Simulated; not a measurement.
## The vacancy V_O in ThSiO4 (I4_1/amd) at charge −1

Wanted: the geometry of V_O at charge −1 in ThSiO4 (I4_1/amd), and the states that it brings. We take a cell of 96 host atoms with 1 O taken out.

Method: plane-wave PAW DFT, PBEsol; relaxation and single points of a defect supercell at fixed charge in a uniform background.

## (1) The starting structure

The cell holds 95 atoms: 16 Th, 16 Si and 63 O. Cell: a = 11.891 Å, b = 11.891 Å, c = 11.891 Å, α = 106.3°, β = 106.3°, γ = 116.0°. It derives from ThSiO4 (space group I4_1/amd). Nearest the centre at fractional (0.583, 0.672, 0.589): Si87 at 1.64 Å, Th86 at 2.36 Å, Th85 at 2.45 Å, O56 at 2.53 Å, O9 at 2.76 Å, O72 at 2.76 Å, O94 at 2.82 Å, O79 at 3.06 Å. The cell carries charge −1.

The host's dielectric constants go in as inputs: (3.70, 3.70, 3.93) for the electrons alone, (13.49, 13.49, 12.00) with the ions, computed on the host (DFPT, PBEsol).

The cell's shortest repeat is 11.9 Å.

The total moment is held at 1 μB.

## (2) Geometry, PBEsol

Random displacements of about 0.05 Å break the site symmetry at the start, so that the relaxation can reach a distorted minimum if there is one. Forces are taken at the zone centre alone. The cell holds 1 electron more than the neutral one, with a uniform background that keeps it neutral on the whole. The electron count is odd, so at least one spin is unpaired; this run locks the moment at 1 μB.

Input file qm1_M1.relax/input.yaml:

```yaml
crystal:
  lattice:
    - [-3.56516472, 3.56516472, 3.15100378]
    - [3.56516472, -3.56516472, 3.15100378]
    - [3.56516472, 3.56516472, -3.15100378]
  atoms:
    - { symbol: Th, position: [0.5, 0.5, 0.0] }
    - { symbol: Th, position: [0.25, 0.75, 0.5] }
    - { symbol: Si, position: [0.0, 0.0, 0.0] }
    - { symbol: Si, position: [0.75, 0.25, 0.5] }
    - { symbol: O, position: [0.166937, 0.344175, 0.177237] }
    - { symbol: O, position: [0.7397, 0.416937, 0.322763] }
    - { symbol: O, position: [0.094175, 0.416937, 0.677237] }
    - { symbol: O, position: [0.166937, 0.9897, 0.822763] }
    - { symbol: O, position: [0.655825, 0.833063, 0.822763] }
    - { symbol: O, position: [0.583063, 0.2603, 0.677237] }
    - { symbol: O, position: [0.583063, 0.905825, 0.322763] }
    - { symbol: O, position: [0.0103, 0.833063, 0.177237] }
  supercell: [2, 2, 2]
  defects: [{ vacancy: 88 }]
total_charge: -1
basis:
  ecutwfc: 420
  xc_grid: 2
hamiltonian:
  xc: pbesol
  pseudopotentials: { kind: paw, paw: { folder: soft_1 }, xc_functional: pbe }
kpoints:
  mp_grid: { grid: [1, 1, 1] }
magnetization:
  spin_polarized: true
  initial_magnetization: 1
  spin_locking: { lock_magnetization: hard }
scf:
  occupations: { method: fixed }
  max_iter: 100
output:
  forces: true
  charged_corrections:
    epsilon: [3.7, 3.7, 3.93]
    static_epsilon: [13.49, 13.49, 12.0]
    defect_position: [0.583469, 0.672088, 0.588619]
relax:
  f_tol: 0.02
  max_steps: 60
  random_displacement: { amplitude: 0.05, seed: 699 }
checkpoint:
  write: "../qm1_M1.relax.run"
  compress: false
  write_wavefunctions: true
  write_every: 100000
```

Started as:

```console
> dft run input.yaml --threads 4 --pin off --max-ram 17899MiB --backend cpu --events-out ev --progress --plain --runs-dir out
```

Numbers of over 12 decimals in the logs are rounded to 6 here.

The log of the run:

```text
[... repeated set-up lines and file paths are left out, and long positions are rounded to six places ...]
Engine: dft, aarch64-unknown-linux-gnu
Pseudopotentials: kind: paw
Pseudopotential: Th, paw, valence charge 12, recommended cutoff 420 eV (normal), soft_1/Th.paw
Pseudopotential: Si, paw, valence charge 4, recommended cutoff 420 eV (normal), soft_1/Si.paw
Pseudopotential: O, paw, valence charge 6, recommended cutoff 420 eV (normal), soft_1/O.paw
Functional definition: PBEsol
  exchange = pbesol_x
  correlation = pbesol_c
Crystal: 95 atoms, lattice volume = 1281.617 Å³
Basis set: ecut = 420 eV, 25017 PW (Γ), exchange–correlation on 160×160×160 points (8 copies of the dense FFT grid, shifted against one another)
Bands: 413, of which v1, the nominal top of the filled ones, is band 318 counted from 1 (317 counted from 0)
Symmetry: 1 space group operations
k-points: 1
Non-local potential: Th, projectors of the file, l = 0: 3, l = 1: 2, l = 2: 2, l = 3: 3
Non-local potential: Si, projectors of the file, l = 0: 2, l = 1: 2, l = 2: 1
Non-local potential: O, projectors of the file, l = 0: 2, l = 1: 2, l = 2: 1
PAW form: soft (Blöchl's): semilocal exchange-correlation on the pseudo side does not see the compensation charge
PAW frozen core: Th, regenerated for the run's functional, and the local potential with it (the file was generated under x = pbe(κ = 0.804, μ = 0.219515), c = pbe(β = 0.066725))
PAW frozen core: Si, regenerated for the run's functional, and the local potential with it (the file was generated under x = pbe(κ = 0.804, μ = 0.219515), c = pbe(β = 0.066725))
PAW frozen core: O, regenerated for the run's functional, and the local potential with it (the file was generated under x = pbe(κ = 0.804, μ = 0.219515), c = pbe(β = 0.066725))
PAW one-centre angular grid: Th, 590 points (default); XC on 64 Gauss nodes
PAW one-centre angular grid: Si, 110 points (default); XC on 64 Gauss nodes
PAW one-centre angular grid: O, 110 points (default); XC on 64 Gauss nodes
Initial density: superposition of atomic densities (chi_scale 0.1, normalization cell, long waves kept (reshape's long-wave potential 0.18 eV rms))
Starting moments: Σ|m| = 1 μB on 95 of 95 sites
Initial wavefunctions: pseudopotential atomic-orbital guess
Functional: x = pbesol(κ = 0.804, μ = 0.123457), c = pbesol(β = 0.046)
SCF iter   1: F=—  HF=-254435.474776 eV  |F-HF|=—  |Δ(HF+E_count)|=         —  Δρ=3.33e-2 (↑3.33e-2 ↓3.18e-2)  dr2=9.92e1  dr2_m=2.09e-1  M=1.000 μB ∫|m|=1.094 μB  β_m=0.30  ethr=3.10e-3  ⟨swp⟩=4.0  Hψ=2664  notcnv=0  defer=174
preconditioner: auto → Resta (q_TF=auto, 2.427 Å⁻¹)  ε∞=5.6  [insulator: Δε(μ)=0.238 eV  Ē_g=11.857 eV  n_scr=312 (ndim 8)  ℏωp=25.5 eV  f_vac=0.000  ε∞_Penn≈5.6]
spin=Collinear: Resta preconditioning applied to the charge; magnetization (m = ρ↑ − ρ↓) channel mixes plain (no charge-response kernel on spin).
SCF iter   2: F=—  HF=-254421.250055 eV  |F-HF|=—  |Δ(HF+E_count)|=    1.42e1  Δρ=2.30e-2 (↑2.30e-2 ↓2.24e-2)  dr2=4.67e1  dr2_m=7.26e-2  M=1.000 μB ∫|m|=1.059 μB  β_m=0.60  ethr=3.10e-3  ⟨swp⟩=4.0  Hψ=1315  notcnv=0  defer=168
SCF iter   3: F=—  HF=-254409.638828 eV  |F-HF|=—  |Δ(HF+E_count)|=    1.16e1  Δρ=7.86e-3 (↑7.86e-3 ↓5.76e-3)  dr2=3.19e0  dr2_m=8.38e-2  M=1.000 μB ∫|m|=1.073 μB  β_m=0.63  ethr=3.10e-3  ⟨swp⟩=8.0  Hψ=1925  notcnv=0  defer=172
SCF iter   4: F=—  HF=-254409.311751 eV  |F-HF|=—  |Δ(HF+E_count)|=   3.27e-1  Δρ=4.99e-3 (↑4.99e-3 ↓2.49e-3)  dr2=1.11e0  dr2_m=6.31e-2  M=1.000 μB ∫|m|=1.098 μB  β_m=0.77  ethr=5.03e-4  ⟨swp⟩=6.0  Hψ=1527  notcnv=0  defer=181
SCF iter   5: F=—  HF=-254409.576715 eV  |F-HF|=—  |Δ(HF+E_count)|=   2.65e-1  Δρ=7.06e-3 (↑7.06e-3 ↓1.44e-3)  dr2=2.28e0  dr2_m=1.36e-1  M=1.000 μB ∫|m|=1.117 μB  β_m=0.58  ethr=1.75e-4  ⟨swp⟩=7.0  Hψ=2208  notcnv=0  defer=187
SCF iter   6: F=—  HF=-254409.356673 eV  |F-HF|=—  |Δ(HF+E_count)|=   2.20e-1  Δρ=2.63e-3 (↑2.63e-3 ↓7.90e-4)  dr2=3.89e-1  dr2_m=1.82e-2  M=1.000 μB ∫|m|=1.082 μB  β_m=0.79  ethr=1.75e-4  ⟨swp⟩=6.0  Hψ=2161  notcnv=0  defer=187
SCF iter   7: F=—  HF=-254409.363039 eV  |F-HF|=—  |Δ(HF+E_count)|=   6.37e-3  Δρ=1.42e-3 (↑1.42e-3 ↓7.33e-4)  dr2=9.95e-2  dr2_m=4.21e-3  M=1.000 μB ∫|m|=1.077 μB  β_m=0.70  ethr=6.12e-5  ⟨swp⟩=6.5  Hψ=1254  notcnv=0  defer=187
SCF iter   8: F=—  HF=-254409.359842 eV  |F-HF|=—  |Δ(HF+E_count)|=   3.20e-3  Δρ=3.30e-4 (↑3.30e-4 ↓2.04e-4)  dr2=4.66e-3  dr2_m=2.01e-4  M=1.000 μB ∫|m|=1.080 μB  β_m=0.76  ethr=1.57e-5  ⟨swp⟩=5.5  Hψ=1061  notcnv=0  defer=187
SCF iter   9: F=—  HF=-254409.363534 eV  |F-HF|=—  |Δ(HF+E_count)|=   3.69e-3  Δρ=3.57e-4 (↑3.57e-4 ↓9.46e-5)  dr2=6.92e-3  dr2_m=3.48e-4  M=1.000 μB ∫|m|=1.081 μB  β_m=0.76  ethr=7.33e-7  ⟨swp⟩=2.5  Hψ=1361  notcnv=0  defer=187
SCF iter  10: F=—  HF=-254409.363539 eV  |F-HF|=—  |Δ(HF+E_count)|=   5.82e-6  Δρ=1.13e-4 (↑1.13e-4 ↓6.37e-5)  dr2=5.62e-4  dr2_m=2.57e-5  M=1.000 μB ∫|m|=1.081 μB  β_m=0.70  ethr=7.33e-7  ⟨swp⟩=3.0  Hψ=935  notcnv=0  defer=187
SCF iter  11: F=—  HF=-254409.363545 eV  |F-HF|=—  |Δ(HF+E_count)|=   5.31e-6  Δρ=3.80e-5 (↑3.80e-5 ↓1.88e-5)  dr2=7.01e-5  dr2_m=3.34e-6  M=1.000 μB ∫|m|=1.081 μB  β_m=0.72  ethr=8.85e-8  ⟨swp⟩=2.0  Hψ=1041  notcnv=0  defer=187
SCF iter  12: F=—  HF=-254409.363555 eV  |F-HF|=—  |Δ(HF+E_count)|=   9.76e-6  Δρ=1.02e-5 (↑1.02e-5 ↓5.54e-6)  dr2=6.11e-6  dr2_m=2.31e-7  M=1.000 μB ∫|m|=1.081 μB  β_m=0.76  ethr=1.57e-9  ⟨swp⟩=4.0  Hψ=2448  notcnv=0
SCF iter  13: F=—  HF=-254409.363556 eV  |F-HF|=—  |Δ(HF+E_count)|=   1.62e-6  Δρ=9.31e-6 (↑9.31e-6 ↓2.93e-6)  dr2=4.41e-6  dr2_m=2.32e-7  M=1.000 μB ∫|m|=1.081 μB  β_m=0.76  ethr=9.62e-10  ⟨swp⟩=5.0  Hψ=1834  notcnv=0
SCF iter  14: F=-254409.363556 eV  HF=-254409.363556 eV  |F-HF|=6.57e-8  |Δ(HF+E_count)|=   3.18e-8  Δρ=2.19e-6 (↑2.19e-6 ↓1.44e-6)  dr2=2.36e-7  dr2_m=7.56e-9  M=1.000 μB ∫|m|=1.081 μB  ethr=6.94e-10  ⟨swp⟩=3.5  Hψ=1461  notcnv=0
SCF 1 converged in 14 iterations: F = -254409.363556 eV  dr2 = 2.36e-7
  greatest PAW one-centre occupation: 0.981 electrons in one spin orbital (limit 2), on the Th atom at site 12 (counted from 0), in its partial waves of l = 0
relax step   1: F+E_penalty+E_count = -254409.36355610 eV  Δ(F+E_penalty+E_count) = +0.000e0 eV  max|allowed force component| = 3.795e0 eV/Å  Δτ_max = 0.0000 Å  (14 SCF iters, dr2 threshold 1.00e-5 eV, accepted)
[... the SCF cycles and remarks between the steps are left out from here to the last step ...]
relax step   2: F+E_penalty+E_count = -254410.75965236 eV  Δ(F+E_penalty+E_count) = -1.396e0 eV  max|allowed force component| = 2.773e0 eV/Å  Δτ_max = 0.1946 Å  (10 SCF iters, dr2 threshold 1.00e-4 eV, accepted)
[...]
relax step  15: F+E_penalty+E_count = -254412.00668952 eV  Δ(F+E_penalty+E_count) = -3.785e-3 eV  max|allowed force component| = 4.052e-2 eV/Å  Δτ_max = 0.0161 Å  (6 SCF iters, dr2 threshold 4.68e-6 eV, accepted)
relax step  16: F+E_penalty+E_count = -254412.00735057 eV  Δ(F+E_penalty+E_count) = -6.610e-4 eV  max|allowed force component| = 3.720e-2 eV/Å  Δτ_max = 0.0195 Å  (9 SCF iters, dr2 threshold 4.72e-7 eV, accepted)
SCF iter   1: F=—  HF=-254412.006154 eV  |F-HF|=—  |Δ(HF+E_count)|=         —  Δρ=2.39e-4 (↑2.39e-4 ↓1.77e-4)  dr2=1.38e-3  dr2_m=7.84e-5  M=1.000 μB ∫|m|=1.080 μB  β_m=0.30  ethr=1.64e-6  ⟨swp⟩=5.5  Hψ=1634  notcnv=0  defer=187
SCF iter   2: F=—  HF=-254412.006113 eV  |F-HF|=—  |Δ(HF+E_count)|=   4.13e-5  Δρ=1.83e-4 (↑1.83e-4 ↓1.29e-4)  dr2=7.80e-4  dr2_m=5.00e-5  M=1.000 μB ∫|m|=1.080 μB  β_m=0.65  ethr=2.17e-7  ⟨swp⟩=2.0  Hψ=851  notcnv=0  defer=173
SCF iter   3: F=—  HF=-254412.006133 eV  |F-HF|=—  |Δ(HF+E_count)|=   2.03e-5  Δρ=6.66e-5 (↑6.66e-5 ↓5.04e-5)  dr2=1.52e-4  dr2_m=5.15e-6  M=1.000 μB ∫|m|=1.080 μB  β_m=0.60  ethr=1.23e-7  ⟨swp⟩=3.0  Hψ=1273  notcnv=0  defer=166
SCF iter   4: F=—  HF=-254412.006126 eV  |F-HF|=—  |Δ(HF+E_count)|=   7.32e-6  Δρ=2.92e-5 (↑2.92e-5 ↓1.74e-5)  dr2=2.74e-5  dr2_m=1.40e-6  M=1.000 μB ∫|m|=1.080 μB  β_m=0.80  ethr=2.39e-8  ⟨swp⟩=2.0  Hψ=1230  notcnv=0  defer=165
SCF iter   5: F=—  HF=-254412.008090 eV  |F-HF|=—  |Δ(HF+E_count)|=   1.96e-3  Δρ=8.94e-6 (↑8.94e-6 ↓7.93e-6)  dr2=2.75e-6  dr2_m=8.03e-8  M=1.000 μB ∫|m|=1.080 μB  β_m=0.77  ethr=4.31e-9  ⟨swp⟩=3.5  Hψ=1274  notcnv=0  defer=162
SCF iter   6: F=—  HF=-254412.008090 eV  |F-HF|=—  |Δ(HF+E_count)|=   1.72e-7  Δρ=5.23e-6 (↑5.23e-6 ↓4.14e-6)  dr2=6.47e-7  dr2_m=5.43e-8  M=1.000 μB ∫|m|=1.080 μB  β_m=0.83  ethr=4.32e-10  ⟨swp⟩=3.0  Hψ=1273  notcnv=0  defer=162
SCF iter   7: F=—  HF=-254412.008090 eV  |F-HF|=—  |Δ(HF+E_count)|=   1.84e-7  Δρ=2.69e-6 (↑2.69e-6 ↓1.66e-6)  dr2=1.43e-7  dr2_m=1.97e-8  M=1.000 μB ∫|m|=1.080 μB  β_m=0.87  ethr=1.02e-10  ⟨swp⟩=3.5  Hψ=1274  notcnv=0  defer=162
iter 8 did not close the SCF: its close was put off for a magnetic moment that had not settled (scf_convergence_deferred on its scf_iter line)
SCF iter   8: F=-254412.008090 eV  HF=-254412.008090 eV  |F-HF|=2.33e-10  |Δ(HF+E_count)|=   9.94e-8  Δρ=1.00e-6 (↑1.00e-6 ↓5.67e-7)  dr2=1.92e-8  dr2_m=2.80e-9  M=1.000 μB ∫|m|=1.080 μB  β_m=0.93  ethr=1.57e-11  ⟨swp⟩=5.5  Hψ=2438  notcnv=0
SCF iter   9: F=-254412.008090 eV  HF=-254412.008090 eV  |F-HF|=8.24e-9  |Δ(HF+E_count)|=   1.50e-8  Δρ=6.48e-7 (↑6.48e-7 ↓4.77e-7)  dr2=1.31e-8  dr2_m=5.88e-10  M=1.000 μB ∫|m|=1.080 μB  ethr=3.02e-12  ⟨swp⟩=1.0  Hψ=2109  notcnv=0
SCF 17 converged in 9 iterations: F = -254412.008090 eV  dr2 = 1.31e-8
relax step  17: F+E_penalty+E_count = -254412.00809021 eV  Δ(F+E_penalty+E_count) = -7.396e-4 eV  max|allowed force component| = 1.260e-2 eV/Å  Δτ_max = 0.0112 Å  (9 SCF iters, accepted)
NSCF: frozen V_eff on 1 k-points
the band table was solved once a step of the walk had ended and its energy, with any forces and stress, was formed, with the checks that follow a solve (3761 applications of the Hamiltonian). They found nothing against the state; [...]
SCF converged after 9 iterations
Stability checked in part: among states of this total moment the steps that led to this state did not find it unstable. No probe was made; neither looks for a lower state of another moment (fixed_total_moment; see scf.lower_state_search)
Magnetization: 1.0000 μB (318.0000 up, 317.0000 down)
Absolute magnetization: 1.0808 μB (∫|ρ↑−ρ↓|, with the PAW one-centre terms)
Spin contamination: 0.0029 ħ² per cell (⟨S²⟩ above its minimum at these occupations)
Per-site moments (μB) at R_I (Å): [(0.000901267, 0.972562), (0.00426463, 0.961545), (0.00021571, 0.676051), [... 92 left out ...]
Free energy (F): -254412.008090 eV
Harris-Foulkes:  -254412.008090 eV  (|F-HF|=8.24e-9)
Internal energy: -254412.008090 eV  (E = F + TS)
E sigma→0 (E₀):  -254412.008090 eV
Fermi energy:    12.317585 (↑ 12.317585, ↓ 9.360912) eV
--- Per-component energies (eV) ---
  E_band       = -820.308684
  E_kinetic    = 15024.670129
  E_local      = -30516.621947  (includes V_loc(G=0)·N_el)
  E_nonlocal   = 6076.741164
  E_hartree    = 10784.440277
  E_xc         = -14909.563420
  E_vxc        = -9422.589597  (∫ρ·V_xc dr)
  E_paw        = -204634.662280  (= ΣΔE_a)
  E_vpaw       = -3551.438437  (= ΣTr[D̂ρ^β])
  E_aug_tail   = 0.049484  (compensation charges beyond the density's cutoff)
  E_ewald      = -36241.983316
  E_core_change = 4.921818  (= ΣΔE_core)
  E_smearing   = -0.000000  (= −TS)
  E_closure    = -0.000000  (closes the sum)
  E_deformation_potential = -17.448638  (in the stress; not in F)
  Σ components = -254412.008090   (vs F -254412.008090, Δ=0.00e0)
--- Forces (eV/Å), atoms counted from 1 ---
  atom   1  Th     0.00225183     0.00165502     0.00087399
  atom   2  Th     0.00138172    -0.00522194    -0.00360488
  [... 6 atoms left out ...]
  atom   9  O      0.00060743    -0.00241975    -0.00047364
  [... 32 atoms left out ...]
  atom  42  O      0.00546317    -0.00417139    -0.00424031
  [... 13 atoms left out ...]
  atom  56  O     -0.00301064     0.00204468     0.00056956
  [... 15 atoms left out ...]
  atom  72  O     -0.00017177    -0.00649959     0.00862600
  [... 6 atoms left out ...]
  atom  79  O      0.00471923     0.00536951    -0.00343474
  [... 5 atoms left out ...]
  atom  85  Th     0.00371339     0.00336647     0.00194556
  atom  86  Th    -0.01103942     0.00871050     0.01240850
  atom  87  Si     0.00146101     0.00813412    -0.01259555
  [... 2 atoms left out ...]
  atom  90  O      0.00034951    -0.00410201     0.00214520
  [... 3 atoms left out ...]
  atom  94  O      0.00144600    -0.00495717     0.00575974
  [... 1 atom left out ...]
  max |Σ_I F_I| component: 4.59e-5 eV/Å
--- Charged-cell corrections in eV (Makov–Payne, q = -1.000 e, ε = [13.490, 13.490, 12.000]) ---
  F (periodic)     = -254412.008090  (uncorrected; the corrections below are reported, never added to it)
  E_corr1          = +0.147555  (monopole, q²α_M/2ε̄L, of the cell on which ε is isotropic)
  F Makov-Payne    = -254411.860535  (F + E_corr1; no measured alignment; for a localised charge, not one spread in a band: unchecked)
  no potential alignment in this run, which stands beside a crystal: run the host's input off dft write-host-input, and read the two finished runs by dft place-levels (neither reads a slab, a wire or a sheet, whose cell leaves a vacuum)
--- Band table (eV) ---
  k-point 0 ↑: bands = ["-29.0389", "-29.0285", "-29.0124", "-29.0029", [... 405 left out ...] "13.7139", "13.7311", "13.7316", "13.7408"]
  k-point 0 ↓: bands = ["-29.0378", "-29.0277", "-29.0080", "-28.9992", [... 405 left out ...] "13.7254", "13.7360", "13.7370", "13.7474"]
--- Relaxed structure (17 steps of the walk, 15 accepted, 0 SCFs on fresh bases) ---
  F+E_penalty+E_count = -254412.00809021 eV   max|allowed force component| = 1.260e-2 eV/Å
  atoms:
    - { symbol: Th, position: [0.249412, 0.249329, -0.000742] }
    - { symbol: Th, position: [0.127492, 0.375406, 0.251939] }
    [... 6 atoms left out ...]
    - { symbol: O, position: [0.327545, 0.421200, 0.416425] }
    [... 32 atoms left out ...]
    - { symbol: O, position: [0.368213, 0.707315, 0.661245] }
    [... 13 atoms left out ...]
    - { symbol: O, position: [0.582494, 0.499808, 0.416209] }
    [... 15 atoms left out ...]
    - { symbol: O, position: [0.503833, 0.420559, 0.592601] }
    [... 6 atoms left out ...]
    - { symbol: O, position: [0.545752, 0.708208, 0.332336] }
    [... 5 atoms left out ...]
    - { symbol: Th, position: [0.744882, 0.746858, 0.500840] }
    - { symbol: Th, position: [0.622757, 0.868737, 0.744851] }
    - { symbol: Si, position: [0.509043, 0.528521, 0.518943] }
    [... 2 atoms left out ...]
    - { symbol: O, position: [0.545256, 0.707557, 0.838863] }
    [... 3 atoms left out ...]
    - { symbol: O, position: [0.790014, 0.951994, 0.661744] }
    [... 1 atom left out ...]
```

Elapsed: 8.7 min, on 4 threads of Arm Neoverse V1, shared host; peak memory 3.1 GiB.

The steps of the relaxation:

```
step  energy less that of the first step (eV)  largest force component (eV/Å)
   1                                   0.0000                          3.7945
   2                                  -1.3961                          2.7733
   3                                  -2.1273                          0.8512
   4                                  -2.5775                          0.1537
   5                                  -2.5919                          0.1497
   6                                  -2.6002                          0.1282
   7                                  -2.6075                          0.1214
   8                                  -2.5489                          0.6444
   9                                  -2.6171                          0.1157
  10                                  -2.5488                          0.7304
  11                                  -2.6305                          0.0880
  12                                  -2.6349                          0.0896
  13                                  -2.6380                          0.0811
  14                                  -2.6393                          0.0756
  15                                  -2.6431                          0.0405
  16                                  -2.6438                          0.0372
  17                                  -2.6445                          0.0126
```

Relaxation steps 8, 10 were tried and not accepted.

The atoms that moved most (Å, from the sites as typed, ahead of the random displacement, the mean shift of all atoms taken out):

```
atom      dx      dy      dz  length
Si87   0.269   0.002   0.119   0.294
Th86  -0.070  -0.002  -0.020   0.073
 O56   0.072  -0.002  -0.004   0.072
 O79  -0.042  -0.046   0.031   0.070
  O9   0.067   0.006  -0.003   0.067
 O89  -0.037   0.044   0.029   0.064
 O72   0.062  -0.004  -0.007   0.062
Th50   0.061   0.000  -0.006   0.061
```

The largest force component ends at 0.0126 eV/Å, within the tolerance of 0.02 eV/Å. The energy fell by 2.64 eV, counted from the randomly displaced start.

Neighbours of the ideal centre at the end:

```
atom  distance (Å)
Si87         1.361
Th86         2.292
Th85         2.391
 O56         2.451
  O9         2.732
 O72         2.733
 O94         2.806
 O42         3.074
 O90         3.076
 O89         3.118
 O79         3.132
```

(Part 1 of 2 ends here.)

[Logs are printed without paths, hosts, clocks, repeated set-up lines and the standing remarks that a program may print on its own settings, such as how far it seeks lower states.]

[Hosts, paths, dates, database ids (printed as entryN), source tags and the programs' standing remarks are cut or masked in the printed files.]

[A defect's name tells the site on which it was built; relaxed atoms can leave that site.]

[For some hosts the program warned that the k-mesh of the response run may be too coarse for force constants and the static dielectric constant; such warnings are not shown here.]
